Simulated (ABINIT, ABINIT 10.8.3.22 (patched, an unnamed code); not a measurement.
**MgS (Niningerite): G0W0 with ABINIT, start to end**

Wanted: ground state, empty states, screening and self-energy for MgS (Niningerite).

Program: ABINIT 10.8.3.22 (patched build). Level of theory: LDA and many-body steps on it, plane waves. Results are calculated unless marked as measured.

**1. Set-up**

The structure is cubic, space group Fm-3m (No. 225). The conventional cell has a = 5.203 Å, b = 5.203 Å, c = 5.203 Å, α = 90.00°, β = 90.00°, γ = 90.00°. Mg has 6 S at 2.60 Å nearest. Nearest to S lie 6 Mg at 2.60 Å. Farther neighbours and most contacts between anions are not listed.

The cell and positions come from the Crystallography Open Database and are kept as given unless a step says otherwise.

**2. Ground state**

This step: ABINIT 10.8.3.22 (patched build); DFT, LDA, plane waves, norm-conserving pseudopotentials.

The ground-state density comes first.

The input, run.abi:

```
acell 3*1.0 Angstrom
rprim 
  0.000000000000 2.601650000000 2.601650000000
  2.601650000000 0.000000000000 2.601650000000
  2.601650000000 2.601650000000 0.000000000000
ntypat 2
znucl 12 16
natom 2
typat 1 2
xred 
  0.000000000000 0.000000000000 0.000000000000
  0.500000000000 0.500000000000 0.500000000000
pp_dirpath "pseudos"
pseudos "Mg.upf, S.upf"
ecut 38
ngkpt 6 6 6
nshiftk 1
shiftk 0 0 0
kptopt 1
chksymbreak 0
nband 13
occopt 1
tolvrs 1e-10
nstep 60
prtwf 0
optforces 0
optstress 0
indata_prefix "in"
outdata_prefix "out"
tmpdata_prefix "tmp"
```

Started as:

```bash
$ abinit run.abi > log
```

Numbers of over 12 decimals in the logs are rounded to 6 here.

The log of the run:

```text
.Version 10.8.3.22 of ABINIT. v10.8.2 released Aug 2026.

 Symmetries : space group Fm -3 m (#225); Bravais cF (face-center cubic)
================================================================================
 Values of the parameters that define the memory need of the present run
     intxc =       0    ionmov =       0      iscf =       7    lmnmax =       6
     lnmax =       6     mgfft =      40  mpssoang =       3    mqgrid =    3001
     natom =       2  nloc_mem =       1    nspden =       1   nspinor =       1
    nsppol =       1      nsym =      48    n1xccc =    2501    ntypat =       2
    occopt =       1   xclevel =       1
-    mband =          13        mffmem =           1         mkmem =          16
       mpw =        2683          nfft =       64000          nkpt =          16
================================================================================
  Rough estimation (10% accuracy) of disk space for files :
================================================================================

--------------------------------------------------------------------------------
------------- Echo of variables that govern the present computation ------------
--------------------------------------------------------------------------------
 -outvars: echo values of preprocessed input variables --------
            acell      1.8897261259E+00  1.8897261259E+00  1.8897261259E+00 Bohr

      chksymbreak           0
             ecut      3.80000000E+01 Hartree
-          fftalg         112

              ixc       -1012
              kpt      0.00000000E+00  0.00000000E+00  0.00000000E+00
                       1.66666667E-01  0.00000000E+00  0.00000000E+00
                       3.33333333E-01  0.00000000E+00  0.00000000E+00
                       5.00000000E-01  0.00000000E+00  0.00000000E+00
                       1.66666667E-01  1.66666667E-01  0.00000000E+00
                       3.33333333E-01  1.66666667E-01  0.00000000E+00
                       5.00000000E-01  1.66666667E-01  0.00000000E+00
                      -3.33333333E-01  1.66666667E-01  0.00000000E+00
                      -1.66666667E-01  1.66666667E-01  0.00000000E+00
   [... 5 further rows ...]
                      -3.33333333E-01  3.33333333E-01  1.66666667E-01
                      -3.33333333E-01  5.00000000E-01  1.66666667E-01
         kptrlatt        6    0    0      0    6    0      0    0    6
          kptrlen      4.17170881E+01
P           mkmem          16
            natom           2
            nband          13
            ngfft          40      40      40
             nkpt          16
            nstep          60
             nsym          48
           ntypat           2
              occ      2.000000  2.000000  2.000000  2.000000  2.000000  2.000000
                       2.000000  2.000000  0.000000  0.000000  0.000000  0.000000
                       0.000000
        optforces           0
        optstress           0
            prtwf           0
            rprim      0.0000000000E+00  2.6016500000E+00  2.6016500000E+00
[...]
spgroup         225

           tolvrs      1.00000000E-10

             xred      0.0000000000E+00  0.0000000000E+00  0.0000000000E+00
[...]
znucl       12.00000   16.00000

================================================================================

 chkinp: Checking input parameters for consistency.

================================================================================
== DATASET  1 ==================================================================
-   mpi_nproc: 1, omp_nthreads: -1 (-1 if OMP is not activated)

--- !DatasetInfo
iteration_state: {dtset: 1, }
dimensions: {natom: 2, nkpt: 16, mband: 13, nsppol: 1, nspinor: 1, nspden: 1, mpw: 2683, }
cutoff_energies: {ecut:  38.0, pawecutdg:  -1.0, }
electrons: {nelect:   1.60000000E+01, charge:   0.00000000E+00, occopt:   1.00000000E+00, tsmear:   1.00000000E-02, }

 Real(R)+Recip(G) space primitive vectors, cartesian coordinates (Bohr,Bohr^-1):
 R(1)=  0.0000000  4.9164060  4.9164060  G(1)= -0.1017003  0.1017003  0.1017003
 R(2)=  4.9164060  0.0000000  4.9164060  G(2)=  0.1017003 -0.1017003  0.1017003
 R(3)=  4.9164060  4.9164060  0.0000000  G(3)=  0.1017003  0.1017003 -0.1017003
 Unit cell volume ucvol=  2.3766937E+02 bohr^3
 Angles (23,13,12)=  6.00000000E+01  6.00000000E+01  6.00000000E+01 degrees

 getcut: wavevector=  0.0000  0.0000  0.0000  ngfft=  40  40  40
         ecut(hartree)=     38.000   => boxcut(ratio)=   2.07320

--- Pseudopotential description ------------------------------------------------
- Mg Generated using ONCVPSP code by D. R. Hamann
- 12.00000  10.00000  180309                  znucl, zion, pspdat
12 -1012 1 -1 1510                            pspcod,pspxc,lmax,lloc,mmax
     nproj     2     2     0
  pspatm : epsatm=    9.23542517
         --- l  ekb(1:nproj) -->
[...]
pspatm: atomic psp has been read  and splines computed

- S Generated using ONCVPSP code by D. R. Hamann
- 16.00000   6.00000  180309                  znucl, zion, pspdat
12 -1012 2 -1 1132                            pspcod,pspxc,lmax,lloc,mmax
     nproj     2     2     2
  pspatm : epsatm=    8.64647033
         --- l  ekb(1:nproj) -->
[...]
2   -2.858321   -0.603195
 pspatm: atomic psp has been read  and splines computed

   2.86110328E+02                                ecore*ucvol(ha*bohr**3)
--------------------------------------------------------------------------------

_setup2: Arith. and geom. avg. npw (full set) are    2660.634    2660.619

================================================================================

--- !BeginCycle
iteration_state: {dtset: 1, }
solver: {iscf: 7, nstep: 60, nline: 4, wfoptalg: 0, }
tolerances: {tolvrs: 1.00E-10, }

     iter   Etot(hartree)      deltaE(h)  residm     vres2
 ETOT  1  -70.407877803226    -7.041E+01 6.091E-02 1.399E+02
 ETOT  2  -70.447058897312    -3.918E-02 2.280E-03 1.082E+01
 ETOT  3  -70.448624993451    -1.566E-03 8.363E-04 2.021E-01
 ETOT  4  -70.448637506290    -1.251E-05 3.323E-04 1.583E-03
 ETOT  5  -70.448637635684    -1.294E-07 5.913E-05 2.239E-04
 ETOT  6  -70.448637692170    -5.649E-08 2.699E-05 3.456E-06
 ETOT  7  -70.448637692528    -3.584E-10 9.982E-06 4.680E-08
 ETOT  8  -70.448637692542    -1.423E-11 3.440E-06 1.342E-10
 ETOT  9  -70.448637692539     3.084E-12 1.729E-06 2.812E-14

 At SCF step    9       vres2   =  2.81E-14 < tolvrs=  1.00E-10 =>converged.

--- !ResultsGS
iteration_state: {dtset: 1, }
comment   : Summary of ground state results
lattice_vectors:
- [  0.0000000,   4.9164060,   4.9164060, ]
- [  4.9164060,   0.0000000,   4.9164060, ]
- [  4.9164060,   4.9164060,   0.0000000, ]
lattice_lengths: [   6.95285,    6.95285,    6.95285, ]
lattice_angles: [ 60.000,  60.000,  60.000, ] # degrees, (23, 13, 12)
lattice_volume:   2.3766937E+02
convergence: {deltae:  3.084E-12, res2:  2.812E-14, residm:  1.729E-06, diffor:  0.000E+00, }
etotal    :  -7.04486377E+01
entropy   :   0.00000000E+00
fermie    :   1.51554438E-01
cartesian_stress_tensor: null
pressure_GPa: null
xred      :
- [  0.0000E+00,   0.0000E+00,   0.0000E+00, Mg]
- [  5.0000E-01,   5.0000E-01,   5.0000E-01,  S]
cartesian_forces: null
force_length_stats: {min: null, max: null, mean: null, }

 Integrated electronic density in atomic spheres:
 ------------------------------------------------
 Atom  Sphere_radius  Integrated_density
    1        2.00000          8.27459750
    2        2.00000          3.94798772
================================================================================

 ----iterations are completed or convergence reached----

 Mean square residual over all n,k,spin=   12.601E-09; max=  17.291E-07
 reduced coordinates (array xred) for    2 atoms
       0.000000000000      0.000000000000      0.000000000000
       0.500000000000      0.500000000000      0.500000000000
 rms dE/dt=  0.0000E+00; max dE/dt=  0.0000E+00; dE/dt below (all hartree)
    1       0.000000000000      0.000000000000      0.000000000000
    2       0.000000000000      0.000000000000      0.000000000000

 cartesian coordinates (angstrom) at end:
    1      0.000000     0.000000     0.000000
    2      2.601650     2.601650     2.601650
 length scales=  1.889726125908  1.889726125908  1.889726125908 bohr
              =  1.000000000000  1.000000000000  1.000000000000 angstroms
 prteigrs : about to open file out_EIG
 Fermi (or HOMO) energy (hartree) =   0.15155   Average Vxc (hartree)=  -0.37593
 Eigenvalues (hartree) for nkpt=  16  k points:
 kpt#   1, nband= 13, wtk=  0.00463, kpt=  0.0000  0.0000  0.0000 (reduced coord)
  -2.57042   -1.37271   -1.37271   -1.37271   -0.31333    0.15155    0.15155    0.15155
   0.27930    0.43940    0.43940    0.43940    0.52736
 prteigrs : prtvol=0 or 1, do not print more k-points.

--- !EnergyTerms
iteration_state     : {dtset: 1, }
comment             : Components of total free energy in Hartree
kinetic             :  3.77241685450106E+01
hartree             :  2.21226616567495E+01
xc                  : -1.09194401206114E+01
Ewald energy        : -3.83567382364803E+01
psp_core            :  1.20381659547425E+00
local_psp           : -6.55916085367051E+01
non_local_psp       : -1.66314975959769E+01
total_energy        : -7.04486376925393E+01
total_energy_eV     : -1.91700509075486E+03
band_energy         : -1.34841735437844E+01

== END DATASET(S) ==============================================================
================================================================================

 -outvars: echo values of variables after computation  --------
           etotal     -7.0448637693E+01
            nband          13
             nkpt          16
          spgroup         225
 [... the other variables as echoed above ...]

 Calculation completed.
```

Wall time 12 s (1 MPI rank of Arm Neoverse V2, shared host); peak memory 0.07 GiB.

Numbers from this step:

```yaml
total_energy: -1917.0051 eV
gap: 2.559 eV
k_of_the_valence_top: 0, 0, 0
k_of_the_conduction_bottom: 0.5, 0.5, 0
least_direct_gap: 3.476 eV
```

The gap is indirect, with the least direct gap 0.92 eV higher.

(Part 1 of 3 ends here.)

[Paths, hosts, dates, memory and timing lines, banners, echoed tables and standing remarks are left out of the program output.]

[Logs are printed without paths, hosts, clocks, repeated set-up lines and the standing remarks that a program may print on its own settings, such as how far it seeks lower states.]

[Runs of the session that timed out or met a known fault of the program may be left out.]

[Hosts, paths, dates, database ids (printed as entryN), source tags and the programs' standing remarks are cut or masked in the printed files.]

[G0W0 gaps are taken among the corrected bands and points alone; a level outside them can change the order at an edge.]

[Where the unnamed code stands beside ABINIT at settings called matched, ABINIT's density can come from a denser mesh and the files from another edition; pairs whose starting gaps differed by over 0.03 eV were left out, so agreement reads better than it is.]
